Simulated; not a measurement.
# What TiPd (Pm-3m) distorts into, part 2 of 3

Which phase does TiPd (Pm-3m) fall into along its unstable mode, and how much energy does it gain?

DFT PBEsol, scalar-relativistic, plane waves, PAW; PAW set soft_1.

So far, highest frequency on the path or at a solved wavevector (cm⁻¹): step 2 (response at finite wavevector) 246. Also lowest frequency on the path (cm⁻¹): step 2 -89.0.

## (4) The mode frozen in, largest atomic shift 0.14 Å

The atoms are moved along the unstable eigenvector, the largest shift by 0.14 Å, with the cell fixed.

Contents of input.yaml:

```yaml
crystal:
  lattice:
    - [-3.1319259469, 0.0, 0.0]
    - [0.0, -3.1319259469, -3.1319259469]
    - [0.0, -3.1319259469, 3.1319259469]
  atoms:
    - { symbol: Ti, position: [0.5, -0.0145367923, 0.4854632077] }
    - { symbol: Ti, position: [0.5, 0.5145367923, 0.0145367923] }
    - { symbol: Pd, position: [1.0, 0.4776495354, 0.5223504646] }
    - { symbol: Pd, position: [1.0, 0.0223504646, -0.0223504646] }
kpoints:
  mp_grid: { grid: [14, 10, 10] }
hamiltonian:
  xc: pbesol
  pseudopotentials: { kind: paw, paw: { folder: soft_1 }, xc_functional: pbe }
scf:
  occupations: { method: methfessel_paxton, width: 0.2 }
output:
  forces: true
  stress: true
  eigenvalues: true
```

Launch:

```bash
> dft run input.yaml --threads 4 --pin off --max-ram 10240MiB --backend cpu --events-out ev --progress --plain --runs-dir out
```

Numbers of over 12 decimals in the logs are rounded to 6 here.

The program printed:

```text
[...]
Crystal: 4 atoms, lattice volume = 61.442 Å³
Basis set: ecut = 420 eV, 1195 PW (Γ), exchange–correlation on 48×60×60 points (8 copies of the dense FFT grid, shifted against one another)
Bands: 36, of which v1, the nominal top of the filled ones, is band 30 counted from 1 (29 counted from 0)
Symmetry: 8 space group operations
[...]
k-points: 248 of 1400
[...]
k-point 0: bands = [... 26 lower, 15.5851, 16.8469, 17.9963, 18.0012, 18.0856, 18.1417, 18.5329, 19.8573, ... 2 higher]
  k-point 1: bands = [... 26 lower, 15.4151, 16.6790, 17.8714, 17.9986, 18.0644, 18.1337, 18.5186, 19.7526, ... 2 higher]
  k-point 2: bands = [... 26 lower, 15.0196, 16.1420, 17.6347, 17.9181, 18.0393, 18.2269, 18.4157, 19.3789, ... 2 higher]
  k-point 247: bands = [... 26 lower, 16.7609, 16.8760, 18.0277, 18.0378, 18.1205, 18.1564, 18.5294, 18.5314, ... 2 higher]
[key lines of the parts left out:]
SCF converged after 10 iterations
Free energy (F): -18763.172636 eV
Fermi energy:    17.601482 eV
P = ⅓ Tr σ = -0.2625 GPa (-2.625 kbar)
```

The job ended after 10 s (4 threads of Arm Neoverse V1, shared host; peak memory 0.66 GiB; 40 s of CPU time).

Numbers from this step:

```
pressure                         : -0.2625 GPa
energy from the undistorted cell : -9.629 meV/atom
```

The energy, extrapolated to zero smearing, is -9.63 meV/atom against the undistorted cell.

The run ends at a pressure of -0.26 GPa, with forces up to 0.086 eV/Å.

## (5) Energy along the mode, all amplitudes (two of the runs are shown above)

An imaginary frequency means negative curvature, so the energy should fall and then rise again as anharmonic terms take over.

Numbers from this step:

```
depth at the lowest point sampled  : 9.629 meV/atom
largest atomic shift at that point : 0.14 Å
```

The energy from the parent by largest atomic shift:

| largest atomic shift (Å) | energy from the parent (meV/atom) |
| --- | --- |
| 0.000 | 0 |
| 0.040 | -1.24 |
| 0.080 | -4.45 |
| 0.140 | -9.63 |
| 0.220 | -5.08 |
| 0.320 | 53.3 |

Displacement at unit largest shift by atom:

| atom | x (Å) | y (Å) | z (Å) | size |
| --- | --- | --- | --- | --- |
| Ti1 | 0.00 | 0.65 | 0.00 | 0.65 |
| Ti2 | 0.00 | -0.65 | 0.00 | 0.65 |
| Pd3 | 0.00 | 0.00 | 1.00 | 1.00 |
| Pd4 | 0.00 | 0.00 | -1.00 | 1.00 |

The lowest of the steps tried is at 0.14 Å, 9.63 meV/atom below the parent; the bottom of the well need not coincide with a step.

## (6) Relaxation from the frozen mode

Starting from the lowest point found, all atoms and the cell are let go, so that strain and other modes of the same symmetry can join in.

Edit input.yaml of step 4 so:

```diff
@@ -21 +21,6 @@
   eigenvalues: true
+relax:
+  adjacent_minimum: "off"
+  f_tol: 0.002
+  max_steps: 120
+  cell: { stress_tol: 0.03 }
```

The program printed:

```text
[...]
Crystal: 4 atoms, lattice volume = 61.442 Å³
Basis set: ecut = 420 eV, 1195 PW (Γ), exchange–correlation on 48×60×60 points (8 copies of the dense FFT grid, shifted against one another)
Bands: 36, of which v1, the nominal top of the filled ones, is band 30 counted from 1 (29 counted from 0)
Symmetry: 8 space group operations
[...]
k-points: 248 of 1400
[...]
SCF iter   1: F=—  HF=-18793.342437 eV  |F-HF|=—  |Δ(HF+E_count)|=         —  Δρ=6.40e-1  dr2=4.25e2  ethr=3.10e-3  ⟨swp⟩=3.7  Hψ=25466  notcnv=0
[...]
SCF iter  10: F=-18763.172636 eV  HF=-18763.172636 eV  |F-HF|=1.58e-8  |Δ(HF+E_count)|=   4.37e-8  S|Δr|=    0.00e0  Δρ=4.34e-6  dr2=1.72e-8  ethr=1.67e-10  ⟨swp⟩=5.9  Hψ=31885  notcnv=0
[...]
SCF 1 converged in 10 iterations: F = -18763.172636 eV  dr2 = 1.72e-8
[...]
relax step   1: F+E_penalty+E_count = -18763.17263561 eV  Δ(F+E_penalty+E_count) = +0.000e0 eV  max|allowed force component| = 8.573e-2 eV/Å  Δτ_max = 0.0000 Å  P = -0.263 GPa  Ω = 61.442 Å³  (10 SCF iters, dr2 threshold 1.00e-7 eV, accepted)
Crystal: 4 atoms, lattice volume = 61.157 Å³
[...]
SCF iter   7: F=-18763.260632 eV  HF=-18763.260632 eV  |F-HF|=1.03e-8  |Δ(HF+E_count)|=   1.94e-7  S|Δr|=    0.00e0  Δρ=9.11e-6  dr2=3.78e-8  ethr=6.67e-10  ⟨swp⟩=5.8  Hψ=35500  notcnv=0
SCF 2 converged in 7 iterations: F = -18763.260632 eV  dr2 = 3.78e-8
relax step   2: F+E_penalty+E_count = -18763.26063208 eV  Δ(F+E_penalty+E_count) = -8.800e-2 eV  max|allowed force component| = 1.811e-1 eV/Å  Δτ_max = 0.0344 Å  P = -0.234 GPa  Ω = 61.157 Å³  energy of the carried Pulay correction = +8.019e-5 eV  (7 SCF iters, dr2 threshold 4.00e-7 eV, accepted)
Crystal: 4 atoms, lattice volume = 60.406 Å³
Basis set: ecut = 420 eV, 1177 PW (Γ), exchange–correlation on 48×60×60 points (8 copies of the dense FFT grid, shifted against one another)
[...]
SCF iter   7: F=-18763.393693 eV  HF=-18763.393693 eV  |F-HF|=2.29e-8  |Δ(HF+E_count)|=   6.92e-7  S|Δr|=    0.00e0  Δρ=1.44e-5  dr2=9.68e-8  ethr=6.67e-10  ⟨swp⟩=6.7  Hψ=39818  notcnv=0
SCF 3 converged in 7 iterations: F = -18763.393693 eV  dr2 = 9.68e-8
relax step   3: F+E_penalty+E_count = -18763.39369302 eV  Δ(F+E_penalty+E_count) = -1.331e-1 eV  max|allowed force component| = 1.245e-1 eV/Å  Δτ_max = 0.0670 Å  P = +0.199 GPa  Ω = 60.406 Å³  energy of the carried Pulay correction = +2.932e-4 eV  (7 SCF iters, dr2 threshold 4.00e-7 eV, accepted)
[... from here on, the SCF cycles and remarks between the steps are left out ...]
relax step   4: F+E_penalty+E_count = -18763.41552558 eV  Δ(F+E_penalty+E_count) = -2.183e-2 eV  max|allowed force component| = 8.837e-2 eV/Å  Δτ_max = 0.0307 Å  P = +2.013 GPa  Ω = 59.677 Å³  energy of the carried Pulay correction = +5.027e-4 eV  (7 SCF iters, dr2 threshold 4.00e-7 eV, accepted)
relax step   5: F+E_penalty+E_count = -18763.44514257 eV  Δ(F+E_penalty+E_count) = -2.962e-2 eV  max|allowed force component| = 4.781e-2 eV/Å  Δτ_max = 0.0203 Å  P = -0.552 GPa  Ω = 60.607 Å³  energy of the carried Pulay correction = +2.358e-4 eV  (6 SCF iters, dr2 threshold 4.00e-7 eV, accepted)
relax step   6: F+E_penalty+E_count = -18763.44648294 eV  Δ(F+E_penalty+E_count) = -1.340e-3 eV  max|allowed force component| = 5.290e-2 eV/Å  Δτ_max = 0.0132 Å  P = +0.119 GPa  Ω = 60.371 Å³  energy of the carried Pulay correction = +3.032e-4 eV  (6 SCF iters, dr2 threshold 4.00e-7 eV, accepted)
relax step   7: F+E_penalty+E_count = -18763.44688472 eV  Δ(F+E_penalty+E_count) = -4.018e-4 eV  max|allowed force component| = 7.741e-3 eV/Å  Δτ_max = 0.0061 Å  P = +0.024 GPa  Ω = 60.400 Å³  energy of the carried Pulay correction = +2.950e-4 eV  (5 SCF iters, dr2 threshold 3.72e-7 eV, accepted)
relax step   8: F+E_penalty+E_count = -18763.44689168 eV  Δ(F+E_penalty+E_count) = -6.958e-6 eV  max|allowed force component| = 3.279e-3 eV/Å  Δτ_max = 0.0012 Å  P = -0.052 GPa  Ω = 60.422 Å³  energy of the carried Pulay correction = +2.887e-4 eV  (5 SCF iters, dr2 threshold 2.10e-8 eV, accepted)
relax step   9: F+E_penalty+E_count = -18763.44690244 eV  Δ(F+E_penalty+E_count) = -1.076e-5 eV  max|allowed force component| = 1.109e-3 eV/Å  Δτ_max = 0.0003 Å  P = +0.008 GPa  Ω = 60.402 Å³  energy of the carried Pulay correction = +2.943e-4 eV  (4 SCF iters, dr2 threshold 1.35e-8 eV, accepted)
relax step  10: F+E_penalty+E_count = -18763.44678431 eV  Δ(F+E_penalty+E_count) = +1.181e-4 eV  max|allowed force component| = 1.053e-3 eV/Å  Δτ_max = 0.0000 Å  P = +0.028 GPa  Ω = 60.402 Å³  stress off target by 6.49e-2 GPa  SCF on the basis re-selected at this cell (its energy is not comparable with the rows above)  (6 SCF iters)
relax step  11: F+E_penalty+E_count = -18763.44678508 eV  Δ(F+E_penalty+E_count) = -7.735e-7 eV  max|allowed force component| = 9.967e-4 eV/Å  Δτ_max = 0.0001 Å  P = -0.000 GPa  Ω = 60.412 Å³  energy of the carried Pulay correction = -3.038e-6 eV  (4 SCF iters, dr2 threshold 1.05e-8 eV, accepted)
[...]
SCF iter   5: F=-18763.446789 eV  HF=-18763.446789 eV  |F-HF|=3.64e-12  |Δ(HF+E_count)|=  1.09e-11  S|Δr|=    0.00e0  Δρ=1.03e-7  dr2=2.55e-12  ethr=1.00e-12  ⟨swp⟩=4.7  Hψ=33685  notcnv=0
SCF 12 converged in 5 iterations: F = -18763.446789 eV  dr2 = 2.55e-12
relax step  12: F+E_penalty+E_count = -18763.44678922 eV  Δ(F+E_penalty+E_count) = -4.136e-6 eV  max|allowed force component| = 9.113e-4 eV/Å  Δτ_max = 0.0000 Å  P = -0.001 GPa  Ω = 60.412 Å³  stress off target by 5.07e-3 GPa  SCF on the basis re-selected at this cell (its energy is not comparable with the rows above)  (5 SCF iters)
basis re-selected at this cell: Δ(F+E_penalty+E_count) = -4.136e-6 eV, ΔP = -0.000 GPa vs the last step (what re-selecting the basis moved, of the pressure what is left beyond the Pulay correction that the steps carried, after the strain that the cell walked since its last selection, with what the two solves' SCF thresholds leave and, on support functions, any second-order correction that the steps lacked; it is no m [...]
SCF converged after 5 iterations
[...]
Free energy (F): -18763.446789 eV
[...]
Internal energy: -18763.449909 eV  (E = F + TS)
E sigma→0 (E₀):  -18763.447569 eV
Entropy (-TS):   0.003120 eV (0.780 meV/atom)
Fermi energy:    17.828502 eV
[...]
--- Forces (eV/Å), atoms counted from 1 ---
  atom   1  Ti     0.00000000    -0.00091125     0.00000000
  atom   2  Ti     0.00000000     0.00091125     0.00000000
  atom   3  Pd     0.00000000     0.00000000     0.00057762
  atom   4  Pd     0.00000000     0.00000000    -0.00057762
  max |Σ_I F_I| component: 0.00e0 eV/Å
--- Stress (GPa, compression-positive) ---
       -0.001353       0.000000       0.000000
        0.000000      -0.005074       0.000000
        0.000000       0.000000       0.004651
  P = ⅓ Tr σ = -0.0006 GPa (-0.006 kbar)
--- Band table (eV; the first three rows and the last of 248) ---
  k-point 0: bands = [... 26 lower, 15.3488, 16.1056, 17.4240, 17.4936, 17.7747, 17.8178, 18.3955, 19.7293, ... 2 higher]
  k-point 1: bands = [... 26 lower, 15.3589, 16.0146, 17.3350, 17.5319, 17.6783, 17.8560, 18.4047, 19.8573, ... 2 higher]
  k-point 2: bands = [... 26 lower, 15.3955, 15.7150, 17.0822, 17.4910, 17.7275, 17.8863, 18.4224, 20.0388, ... 2 higher]
  k-point 247: bands = [... 26 lower, 17.7237, 17.9544, 18.4607, 18.7051, 18.8047, 19.2446, 19.2526, 19.2708, ... 2 higher]
--- Relaxed structure (10 steps of the walk, 10 accepted, 2 SCFs on fresh bases) ---
  F+E_penalty+E_count = -18763.44678922 eV   max|allowed force component| = 9.113e-4 eV/Å   (the final SCF, on the basis selected at the relaxed cell)
  cell:  # Å, volume = 60.4123 Å³
    - [-2.772800, 0.0, 0.0]
    - [0.0, -3.243025, -3.359126]
    - [0.0, -3.243025, 3.359126]
  atoms:
    - { symbol: Ti, position: [0.5, -0.032343, 0.467657] }
    - { symbol: Ti, position: [0.5, 0.532343, 0.032343] }
    - { symbol: Pd, position: [1.0, 0.460551, 0.539449] }
    - { symbol: Pd, position: [1.0, 0.039449, -0.039449] }
```

It took 88 s on 4 threads; peak memory 0.69 GiB; 5.7 min of CPU time.

Step by step:

| step | energy less that of the first step (eV) | largest force component (eV/Å) | pressure (GPa) | volume (Å³) |
| --- | --- | --- | --- | --- |
| 1 | 0.0000 | 0.0857 | -0.26 | 61.44 |
| 2 | -0.0880 | 0.1811 | -0.23 | 61.16 |
| 3 | -0.2211 | 0.1245 | 0.20 | 60.41 |
| 4 | -0.2429 | 0.0884 | 2.01 | 59.68 |
| 5 | -0.2725 | 0.0478 | -0.55 | 60.61 |
| 6 | -0.2738 | 0.0529 | 0.12 | 60.37 |
| 7 | -0.2742 | 0.0077 | 0.02 | 60.40 |
| 8 | -0.2743 | 0.0033 | -0.05 | 60.42 |
| 9 | -0.2743 | 0.0011 | 0.01 | 60.40 |
| 10* | -0.2741 | 0.0011 | 0.03 | 60.40 |
| 11 | -0.2741 | 0.0010 | 0.00 | 60.41 |
| 12* | -0.2742 | 0.0009 | 0.00 | 60.41 |

Relaxation steps marked * repeat the geometry before them on a plane-wave basis chosen anew for their cell, so energy and pressure can jump there.

The run keeps the 8 symmetry operations that it works with, so distortions that break them were not tested.

| conventional cell, symmetrised | before | after | change |
| --- | --- | --- | --- |
| a (Å) | 6.264 | 6.486 | +3.5 % |
| b (Å) | 6.264 | 6.718 | +7.3 % |
| c (Å) | 3.132 | 2.773 | -11.5 % |
| volume (Å³/atom) | 15.36 | 15.10 | -1.7 % |

The atoms that moved most (Å, as changes of fractional coordinates times the final cell):

| atom | dx | dy | dz | length |
| --- | --- | --- | --- | --- |
| Ti2 | 0.000 | -0.115 | 0.000 | 0.115 |
| Ti1 | 0.000 | 0.115 | 0.000 | 0.115 |
| Pd4 | 0.000 | 0.000 | -0.115 | 0.115 |
| Pd3 | 0.000 | 0.000 | 0.115 | 0.115 |

The relaxed structure:

```xyz
4
Lattice="-2.7728 0.0000 0.0000 0.0000 -3.2430 -3.3591 0.0000 -3.2430 3.3591" Properties=species:S:1:pos:R:3 pbc="T T T"
Ti   -1.3864   -1.4117    1.6796
Ti   -1.3864   -1.8313   -1.6796
Pd   -2.7728   -3.2430    0.2650
Pd   -2.7728    0.0000   -0.2650
```

This step gave:

* pressure: -5.92e-4 GPa
* volume per atom: 15.10 Å³

The distorted start has space group Cmmm; the relaxation ends in Cmmm.

## (7) The new phase in its own primitive cell

The relaxed structure is symmetrised, reduced to its primitive cell and relaxed tightly, as its phonons need.

input.yaml, the sections that differ from step 6:

```yaml
crystal:
  lattice:
    - [3.2430248614, -3.3591264002, 0.0]
    - [3.2430248614, 3.3591264002, 0.0]
    - [0.0, 0.0, 2.7728003563]
  atoms:
    - { symbol: Ti, position: [0.2176573867, 0.2176573867, 0.5] }
    - { symbol: Ti, position: [0.7823426133, 0.7823426133, 0.5] }
    - { symbol: Pd, position: [0.2894485569, 0.7105514431, 0.0] }
    - { symbol: Pd, position: [0.7105514431, 0.2894485569, 0.0] }
kpoints:
  mp_grid: { grid: [10, 10, 16] }
relax:
  adjacent_minimum: "off"
  f_tol: 0.001
  max_steps: 60
  cell: { stress_tol: 0.01 }
# hamiltonian, scf, output: as in step 6
```

The program printed:

```text
[...]
Crystal: 4 atoms, lattice volume = 60.412 Å³
Basis set: ecut = 420 eV, 1161 PW (Γ), exchange–correlation on 64×64×40 points (8 copies of the dense FFT grid, shifted against one another)
Bands: 36, of which v1, the nominal top of the filled ones, is band 30 counted from 1 (29 counted from 0)
Symmetry: 8 space group operations
[...]
k-points: 279 of 1600
[...]
--- Relaxed structure (3 steps of the walk, 3 accepted, 2 SCFs on fresh bases) ---
[...]
cell:  # Å, volume = 60.4113 Å³
    - [3.243010, -3.359240, 0.0]
    - [3.243010, 3.359240, 0.0]
    - [0.0, 0.0, 2.772675]
  atoms:
    - { symbol: Ti, position: [0.217703, 0.217703, 0.500000] }
    - { symbol: Ti, position: [0.782297, 0.782297, 0.500000] }
    - { symbol: Pd, position: [0.289453, 0.710547, 0.0] }
    - { symbol: Pd, position: [0.710547, 0.289453, 0.0] }
[key lines of the parts left out:]
SCF converged after 5 iterations
Free energy (F): -18763.447717 eV
Fermi energy:    17.829271 eV
P = ⅓ Tr σ = -0.0020 GPa (-0.020 kbar)
```

Wall time 37 s (4 threads); peak memory 0.73 GiB; 2.4 min of CPU time.

Little changed from the start: no atom moved by 0.005 Å and no cell edge by 0.1 %.

This step gave:

- pressure: -0.002024 GPa

The largest force component left is 0.092 meV/Å and the pressure is -0.002 GPa, within the tolerances set. The cell now holds 15.10 Å³/atom.

[end of part 2 of 3]

[Logs are printed without paths, hosts, clocks, repeated set-up lines and the standing remarks that a program may print on its own settings, such as how far it seeks lower states.]

[Hosts, paths, dates, database ids (printed as entryN), source tags and the programs' standing remarks are cut or masked in the printed files.]
